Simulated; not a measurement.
# Ge_Al in Al2O3 (R-3c): charge-transition levels and formation energies

Wanted: the transition levels of a substitutional impurity in Al2O3 (R-3c), from a cell of 80 host atoms with 1 Al taken out and 1 Ge put in.

Program: an electronic-structure code. Level of theory: place-levels on PBEsol runs: charge-transition levels and formation energies with image-charge correction and potential alignment at the atomic sites; PAW set soft_1. Results are calculated unless marked as measured.

**What experiment says.**

“Multi-petahertz electron interference in Cr:Al2O3 solid-state material” (2018, pmc:5906618) quotes from earlier work for Al2O3, alpha (corundum) (high-purity reference sample): band gap (optical band gap of host from absorption) 8.7 eV [literature value quoted for a high-purity sample; optical absorption edge, temperature …].

## (1) The starting structure

The cell holds 80 atoms: 31 Al, 1 Ge and 48 O. Its edges and angles: a = 10.278 Å, b = 10.278 Å, c = 10.278 Å, α = 55.3°, β = 55.3°, γ = 55.3°. It derives from Al2O3 (space group R-3c). Nearest the centre at fractional (0.426, 0.426, 0.426): Ge2 at 0.00 Å, O49 at 1.86 Å, O20 at 1.86 Å, O26 at 1.86 Å, O47 at 1.97 Å, O25 at 1.97 Å, O18 at 1.97 Å, Al1 at 2.66 Å.

As a file:

```xyz
80
Lattice="4.7733 2.7559 8.6752 -4.7733 2.7559 8.6752 0.0000 -5.5117 8.6752" Properties=species:S:1:pos:R:3 pbc="T T T"
Al    0.0000    0.0000    8.4317
Ge    0.0000    0.0000   11.0876
Al    0.0000    0.0000    1.9253
Al    0.0000    0.0000    4.5811
O     0.9268   -1.3779    5.4220
O     1.6567    0.1137    7.5908
O    -1.6567   -0.1137    5.4220
O     0.7299    1.4916    5.4220
O    -0.7299   -1.4916    7.5908
O    -0.9268    1.3779    7.5908
Al    0.0000   -2.7559   12.7694
Al    0.0000   -2.7559   15.4252
Al    0.0000   -2.7559    6.2629
Al    0.0000   -2.7559    8.9188
O     0.9268   -4.1338    9.7597
O     1.6567   -2.6422   11.9285
O    -1.6567   -2.8696    9.7597
O     0.7299   -1.2642    9.7597
O    -0.7299   -4.2475   11.9285
O    -0.9268   -1.3779   11.9285
Al   -2.3867    1.3779   12.7694
Al   -2.3867    1.3779   15.4252
Al   -2.3867    1.3779    6.2629
Al   -2.3867    1.3779    8.9188
O    -1.4598    0.0000    9.7597
O    -0.7299    1.4916   11.9285
O    -4.0434    1.2642    9.7597
O    -1.6567    2.8696    9.7597
O    -3.1166   -0.1137   11.9285
O    -3.3135    2.7559   11.9285
Al   -2.3867   -1.3779   17.1070
Al   -2.3867   -1.3779   19.7628
Al   -2.3867   -1.3779   10.6005
Al   -2.3867   -1.3779   13.2564
O    -1.4598   -2.7559   14.0973
O    -0.7299   -1.2642   16.2661
O    -4.0434   -1.4916   14.0973
O    -1.6567    0.1137   14.0973
O    -3.1166   -2.8696   16.2661
O    -3.3135    0.0000   16.2661
Al    2.3867    1.3779   12.7694
Al    2.3867    1.3779   15.4252
Al    2.3867    1.3779    6.2629
Al    2.3867    1.3779    8.9188
O     3.3135    0.0000    9.7597
O     4.0434    1.4916   11.9285
O     0.7299    1.2642    9.7597
O     3.1166    2.8696    9.7597
O     1.6567   -0.1137   11.9285
O     1.4598    2.7559   11.9285
Al    2.3867   -1.3779   17.1070
Al    2.3867   -1.3779   19.7628
Al    2.3867   -1.3779   10.6005
Al    2.3867   -1.3779   13.2564
O     3.3135   -2.7559   14.0973
O     4.0434   -1.2642   16.2661
O     0.7299   -1.4916   14.0973
O     3.1166    0.1137   14.0973
O     1.6567   -2.8696   16.2661
O     1.4598    0.0000   16.2661
Al    0.0000    2.7559   17.1070
Al    0.0000    2.7559   19.7628
Al    0.0000    2.7559   10.6005
Al    0.0000    2.7559   13.2564
O     0.9268    1.3779   14.0973
O     1.6567    2.8696   16.2661
O    -1.6567    2.6422   14.0973
O     0.7299    4.2475   14.0973
O    -0.7299    1.2642   16.2661
O    -0.9268    4.1338   16.2661
Al    0.0000    0.0000   21.4446
Al    0.0000    0.0000   24.1004
Al    0.0000    0.0000   14.9382
Al    0.0000    0.0000   17.5940
O     0.9268   -1.3779   18.4349
O     1.6567    0.1137   20.6037
O    -1.6567   -0.1137   18.4349
O     0.7299    1.4916   18.4349
O    -0.7299   -1.4916   20.6037
O    -0.9268    1.3779   20.6037
```

The host's dielectric constants go in as inputs: (3.29, 3.29, 3.26) for the electrons alone, (9.66, 9.66, 11.75) with the ions, from a response run on this crystal (DFPT, PBEsol) at that run's own cell.

The cell's shortest repeat is 9.5 Å.

## (2) What was run first

Levels follow from differences of total energies between charge states, each relaxed by itself.

Random displacements of about 0.05 Å break the site symmetry at the start, so that the relaxation can reach a distorted minimum if there is one. Forces are taken at one point at (¼, ¼, ¼). The cell holds 1 electron more than the neutral one, with a uniform background that keeps it neutral on the whole.

The sampling was tested on the host first: at the k-points planned (1x1x1 shifted 0.25 0.25 0.25) its energy lies 0.004 eV an atom from the dense-mesh value, under the bound of 0.02 eV set for this test; that bounds the host's error, not the defect's.

One of the inputs; charge, spin and start change from state to state.

qm1.relax/input.yaml reads:

```yaml
crystal:
  lattice:
    - [2.38665266, 1.37793456, 4.33762254]
    - [-2.38665266, 1.37793456, 4.33762254]
    - [0.0, -2.75586912, 4.33762254]
  atoms:
    - { symbol: Al, position: [0.6479532, 0.6479532, 0.6479532] }
    - { symbol: Al, position: [0.8520468, 0.8520468, 0.8520468] }
    - { symbol: Al, position: [0.1479532, 0.1479532, 0.1479532] }
    - { symbol: Al, position: [0.3520468, 0.3520468, 0.3520468] }
    - { symbol: O, position: [0.44416831, 0.05583169, 0.75] }
    - { symbol: O, position: [0.94416831, 0.25, 0.55583169] }
    - { symbol: O, position: [0.05583169, 0.75, 0.44416831] }
    - { symbol: O, position: [0.75, 0.44416831, 0.05583169] }
    - { symbol: O, position: [0.25, 0.55583169, 0.94416831] }
    - { symbol: O, position: [0.55583169, 0.94416831, 0.25] }
  supercell: [2, 2, 2]
  defects: [{ substitution: { at: 1, symbol: Ge } }]
total_charge: -1
basis:
  ecutwfc: 420
  xc_grid: 2
hamiltonian:
  xc: pbesol
  pseudopotentials: { kind: paw, paw: { folder: soft_1 }, xc_functional: pbe }
kpoints:
  mp_grid: { grid: [1, 1, 1], shift: [0.25, 0.25, 0.25] }
scf:
  occupations: { method: fixed }
  max_iter: 100
output:
  forces: true
  charged_corrections: { epsilon: [3.29, 3.29, 3.26], static_epsilon: [9.66, 9.66, 11.75] }
relax:
  f_tol: 0.02
  max_steps: 80
  random_displacement: { amplitude: 0.05, seed: 7693 }
checkpoint:
  write: "../qm1.relax.run"
  compress: false
  write_wavefunctions: true
  write_every: 100000
```

Command:

```
> dft run input.yaml --threads 4 --pin off --max-ram 7536MiB --backend cpu --events-out ev --progress --plain --runs-dir out
```

Defect states can disperse in a cell of this size, so the energy is taken again at a 2×2×2 shifted mesh, on the relaxed structure.

The run of this state that the levels use, under PBEsol:

qm1.point/input.yaml reads:

```yaml
crystal:
  checkpoint: "../qm1.relax.run"
  host: checkpoint
total_charge: -1
basis:
  ecutwfc: 420
  xc_grid: 2
hamiltonian:
  xc: pbesol
  pseudopotentials: { kind: paw, paw: { folder: soft_1 }, xc_functional: pbe }
kpoints:
  mp_grid: { grid: [2, 2, 2], shift: [0.5, 0.5, 0.5] }
scf:
  occupations: { method: fermi_dirac, width: 0.01 }
  max_iter: 100
output:
  forces: true
  eigenvalues: true
  charged_corrections:
    epsilon: [3.29, 3.29, 3.26]
    static_epsilon: [9.66, 9.66, 11.75]
    defect_position: [0.426023, 0.426023, 0.426023]
  eigenstates: { localisation: true }
  populations: true
  band_densities: [{ bands: [v1, v1] }, { bands: [c1, c1] }]
  write_density: true
  write_potential: true
  volumetric_format: npy
checkpoint:
  read: "../qm1.relax.run"
  write: "../qm1.point.run"
  compress: false
  write_wavefunctions: false
  write_every: 100000
```

Relaxations under PBEsol at one point at (¼, ¼, ¼); times on 4 threads of Arm Neoverse V1, shared host:

```csv
charge,moment (μB),occupations,outcome,steps,largest displacement against the far atoms (Å),time
−1,0,fixed,converged,8,0.31,76 s
0,1,fixed,converged,6,0.15,1.9 min
+1,0,fixed,converged,5,0.06,50 s
```

Single points under PBEsol at a 2×2×2 shifted mesh; times on 4 threads of Arm Neoverse V1, shared host:

```csv
charge,moment (μB),occupations,outcome,time
−1,0,fermi-dirac,converged,81 s
0,1,fermi-dirac,converged,2.8 min
+1,0,fermi-dirac,converged,88 s
```

Distances (Å) from Ge2 to the nearest atoms after relaxation with PBEsol:

```csv
charge,moment (μB),1.,2.,3.,4.,5.,6.
−1,0,O 2.06,O 2.06,O 2.06,O 2.30,O 2.30,O 2.30
0,1,O 1.96,O 1.96,O 1.96,O 2.13,O 2.13,O 2.13
+1,0,O 1.85,O 1.85,O 1.85,O 1.96,O 1.96,O 1.96
```

## (3) place-levels, PBEsol

A charged cell interacts with its images and the background, and its potential has another zero than the host's. place-levels removes the first by a point-charge model, screened by the static dielectric constant since the ions have relaxed around the charge, and the second by comparing potentials at atoms far from the defect.

The host is a run of the defect-free crystal in the same cutoffs, grids and k-points, so that basis and sampling errors cancel in part in the differences. The host is run in a cell of 10 atoms on a matching mesh. Its band edges are searched through the zone by a band path, so the gap is smaller than, or equal to, that on the mesh. Chemical potentials are energies per atom of Al (fcc) and Ge (diamond), run with the same functional and cutoff.

levels.point.yaml reads:

```yaml
host:
  run: host.point.run
states: [qm1.point.run, q0_M1.point.run, qp1.point.run]
geometry_from:
  qm1.point.run: qm1.relax.run
  q0_M1.point.run: q0_M1.relax.run
  qp1.point.run: qp1.relax.run
  host.point.run: host.relax.run
chemical_potentials:
  Al:
    energy: -524.554572
    dataset: <sha256 of the dataset>
  Ge:
    energy: -4253.503085
    dataset: "<sha256 of the dataset>"
epsilon: [3.29, 3.29, 3.26]
static_epsilon: [9.66, 9.66, 11.75]
vertical:
  - { from: qm1.point.run, to: qm1.point_neutral.run }
  - { from: qp1.point.run, to: qp1.point_neutral.run }
```

Command:

```
> dft place-levels levels.point.yaml -- --threads 4 --pin off --max-ram 7536MiB
```

Numbers of over 12 decimals in the logs are rounded to 6 here.

Output:

```text
[... repeated set-up lines and file paths are left out, and long positions are rounded to six places ...]
(+1/0) 4.461 eV above the valence edge, 1.577 eV under the conduction edge; not on the lower envelope
(0/-1) 4.087 eV above the valence edge, 1.952 eV under the conduction edge; not on the lower envelope
(+1/-1) 4.274 eV above the valence edge, 1.764 eV under the conduction edge: charges between them are lowest nowhere
formation energy of charge +1: +1.721 eV with the Fermi level at the valence edge
formation energy of charge 0: +6.182 eV with the Fermi level at the valence edge
formation energy of charge -1: +10.269 eV with the Fermi level at the valence edge
vertical -1 to 0: no energy, since no alignment is typed
  the change from vertical[0].from (qm1.point.run) to vertical[0].to (qm1.point_neutral.run): by its potential at epsilon [3.29, 3.29, 3.26] it stands at 0.438 0.439 0.439, with an rms radius of about 2.1 Å (1.2 1.2 1.2 Å across the planes of the cell's [...]
vertical +1 to 0: no energy, since no alignment is typed
  the change from vertical[1].from (qp1.point.run) to vertical[1].to (qp1.point_neutral.run): by its potential at epsilon [3.29, 3.29, 3.26] it stands at 0.424 0.425 0.425, with an rms radius of about 2.4 Å (1.4 1.4 1.4 Å across the planes of the cell's [...]
  edges by pbesol, gap 6.038 eV; the host is sampled to repeats of 19.09 Å
  the defect's cells are sampled to repeats of 19.09 Å, like sampling
  charge +1: -47565.8963 eV with its correction of +0.368 eV, at epsilon [9.66, 9.66, 11.75], aligned at sites: +0.1392 eV, mean over 29 atomic sites at or beyond 4.77 Å from the defect at [0.4260, 0.4260, 0.4260], with +0.000000 for the charge's moments and [...]
  charge 0: +0.000 eV for its dipole among its images, +0.000 omitted
  charge -1: -47542.3379 eV with its correction of +0.096 eV, at epsilon [9.66, 9.66, 11.75], aligned at sites: +0.1324 eV, mean over 29 atomic sites at or beyond 4.77 Å from the defect at [0.4260, 0.4260, 0.4260], with +0.000000 for the charge's moments and [...]
  of states[2] (qp1.point.run): it parts from the run at its places by a charge that spreads by about 1.4 Å along one vector (1.4 Å or more is wide), by its potential at epsilon [3.29, 3.29, 3.26], taken for that of held ions (one typed too small widens it), [...]
  of states[0] (qm1.point.run): its alignment with the host at atomic sites is doubtful: the mean over the far sites moves by -0.0723 eV from their farther parts to their nearer, more than 0.05 eV. [...]
  of vertical[0].from (qm1.point.run): its displacements don't fall off away from the defect: farther atoms stand 0.014 Å off the host's places. [...]
  of vertical[0].to (qm1.point_neutral.run): its displacements don't fall off away from the defect: farther atoms stand 0.014 Å off the host's places. [...]
  of vertical[1].from (qp1.point.run): it parts from the run at its places by a charge that spreads by about 1.4 Å along one vector (1.4 Å or more is wide), by its potential at epsilon [3.29, 3.29, 3.26], taken for that of held ions (one typed too small [...]
  of vertical[1].to (qp1.point_neutral.run): its moments are held at its close (magnetization.spin_locking), by a field of 0.142 eV a Bohr magneton, and its energy and levels are of the state that this holds: a run that lets them go can end lower
```

Run time: 0.36 s. Hardware: 4 threads of Arm Neoverse V1, shared host.

Levels between the charges placed, in eV above the valence top:

```csv
,gap (eV),(+1/0),(0/−1)
PBEsol,6.04,4.46,4.09
```

Corrections by state:

```csv
charge,moment (μB),image terms and alignment (eV),band filling (eV),ε used,"over the lowest of its charge, as the program ranks them, band filling apart (eV)"
+1,0.0,0.368,-,"principal values (9.66, 9.66, 11.75)",0.000
0,1.0,0.000,-,-,0.000
−1,0.0,0.096,-,"principal values (9.66, 9.66, 11.75)",0.000
```

The charged structures listed were also run neutral, and place-levels reads from each pair, by the potential or the spins, how wide the charge is by which they differ; that can be the carrier of either run.

```csv
charge,rms radius (Å),spread where it is widest against the cell (Å),wide from (Å),reading
+1,2.4,1.41,1.36,wide
−1,2.1,1.20,1.36,narrow
```

The neutral runs of these pairs need not share the spin of the lowest neutral state, and very wide values only mean spread over the cell.

From the program's caveats on the states, each cut to its opening words:

- charge +1: it parts from the run at its places by a charge that spreads by about 1.4 Å along one vector (1.4 Å or more is wide), by its potential at epsilon [3.29, 3.29, [...]
- charge −1: its alignment with the host at atomic sites is doubtful: the mean over the far sites moves by -0.0723 eV from their farther parts to their nearer, more than [...]
- charge −1: its displacements don't fall off away from the defect: farther atoms stand 0.014 Å off the host's places

The host's formation energy from the elements is -3.093 eV per atom; it sets how far the chemical potentials can move.

Limit set by the element alone; other compounds of these elements are not counted. Chemical potentials from the elements' reference states: Al 0.00 eV, O -5.15 eV, Ge 0.00 eV. Formation energies (Al-rich), with the Fermi level at the valence top and at the conduction bottom (gap 6.04 eV):

```csv
charge,at valence top (eV),at conduction bottom (eV),correction included (eV)
+1,1.72,7.76,0.37
0,6.18,6.18,0.00
−1,10.27,4.23,0.10
```

(Fermi level (eV), lowest formation energy (eV)): (0.00, 1.72), (0.55, 2.27), (1.10, 2.82), (1.65, 3.37), (2.19, 3.91), (2.74, 4.46), (3.30, 5.02), (3.84, 5.57), (4.39, 5.88), (4.94, 5.33), (5.49, 4.78), (6.04, 4.23)

Limit set by the element alone; other compounds of these elements are not counted. Chemical potentials from the elements' reference states: O 0.00 eV, Al -7.73 eV, Ge 0.00 eV. Formation energies (O-rich), with the Fermi level at the valence top and at the conduction bottom (gap 6.04 eV):

```csv
charge,at valence top (eV),at conduction bottom (eV),correction included (eV)
+1,-6.01,0.03,0.37
0,-1.55,-1.55,0.00
−1,2.54,-3.50,0.10
```

(Fermi level (eV), lowest formation energy (eV)): (0.00, -6.01), (0.55, -5.46), (1.10, -4.91), (1.65, -4.37), (2.19, -3.82), (2.74, -3.27), (3.30, -2.72), (3.84, -2.17), (4.39, -1.86), (4.94, -2.40), (5.49, -2.95), (6.04, -3.50)

## (4) Effect of the sampling

The relaxations' own energies give the levels at their sampling, for comparison.

levels.relax_mesh.yaml reads:

```yaml
host:
  run: host.relax.run
states: [qm1.relax.run, q0_M1.relax.run, qp1.relax.run]
chemical_potentials:
  Al:
    energy: -524.554572
    dataset: <sha256 of the dataset>
  Ge:
    energy: -4253.503085
    dataset: "<sha256 of the dataset>"
```

Command:

```
> dft place-levels levels.relax_mesh.yaml -- --threads 4 --pin off --max-ram 7536MiB
```

Output:

```text
[...]
formation energy of charge +1: +1.738 eV with the Fermi level at the valence edge
formation energy of charge 0: +6.141 eV with the Fermi level at the valence edge
formation energy of charge -1: +10.163 eV with the Fermi level at the valence edge
  edges by pbesol, gap 6.036 eV; the host is sampled to repeats of 9.55 Å
[... the lines on each state left out ...]
```

It took 0.12 s on 4 threads.

Levels between neighbouring charges, in eV above the valence top:

```csv
,gap (eV),(+1/0),(0/−1)
"one point at (¼, ¼, ¼)",6.04,4.40,4.02
a 2×2×2 shifted mesh,6.04,4.46,4.09
```

Going from one point at (¼, ¼, ¼) to a 2×2×2 shifted mesh moves the levels that carry no band-filling term by up to 0.06 eV and formation energies against the elements by up to 0.11 eV.

## (5) What came out

```json
{
 "gap of the host": "6.04 eV (PBEsol)",
 "level (plus 1/0)": "4.46 eV above the valence top, not a change between lowest states",
 "level (0/minus 1)": "4.09 eV above the valence top, not a change between lowest states",
 "level (plus 1/minus 1)": "4.27 eV above the valence top",
 "lowest of the charges placed, just above the valence top (0.02 eV)": "+1",
 "lowest of the charges placed, just below the conduction bottom (0.02 eV)": "−1",
 "lowest formation energy at mid-gap of the charges run, Al-rich": "4.74 eV",
 "lowest formation energy at mid-gap of the charges run, O-rich": "-2.99 eV"
}
```

What this shows: Of the charges placed (−1, 0 and +1), the lowest changes at 4.27 eV (+1/−1) above the valence top, in a gap of 6.04 eV. (+1/−1) passes over charge 0, which lies 0.19 eV above the two there; a lower structure or spin state of it, if missed, would change that. Charges above +1 and below −1 were not placed, so these runs say nothing of levels that involve them. States placed: +1 at 0 μB; 0 at 1 μB; −1 at 0 μB. Other spin states or structures, where not listed, weren't placed. Ge is taken at its element; compounds, which aren't counted here, bound the chemical potentials and would shift these formation energies. The lowest formation energy (O-rich) is negative across the gap, so the defect would form by itself: these chemical potentials lie beyond what competing compounds allow, or the host is unstable against it. Going from one point at (¼, ¼, ¼) to a 2×2×2 shifted mesh moves the levels that carry no band-filling term by up to 0.06 eV and formation energies against the elements by up to 0.11 eV. The program doubts the alignment of potentials for at least one state, a sign that the cell is small. Keep in mind: PBEsol makes the gap too small and tends to spread out bound carriers; where a gas molecule sets a chemical potential or the host's formation energy, its binding is uncorrected.

Comparison with the measured values:

```
                                                                                                 quantity  measured           PBEsol
band gap (least gap of the host; the measured gap is an optical one, which needn't be the least gap) (eV)       8.7  6.04 (-2.66 eV)
```

Measured values from pmc:5906618 (2018).

**Verdict.** The band gap is off by -2.66 eV: a clear miss. Local and semilocal functionals usually give gaps below the measured ones. An optical gap can lie under the band gap by the exciton's binding. Zero-point and thermal motion shift the measured gap.

[Logs are printed without paths, hosts, clocks, repeated set-up lines and the standing remarks that a program may print on its own settings, such as how far it seeks lower states.]

[Hosts, paths, dates, database ids (printed as entryN), source tags and the programs' standing remarks are cut or masked in the printed files.]

[Where a table of states has a column of steps, it counts the stored structures, which are thinned; the runs took as many ionic steps or more.]

[A defect's name tells the site on which it was built; relaxed atoms can leave that site.]

[For some hosts the program warned that the k-mesh of the response run may be too coarse for force constants and the static dielectric constant; such warnings are not shown here.]
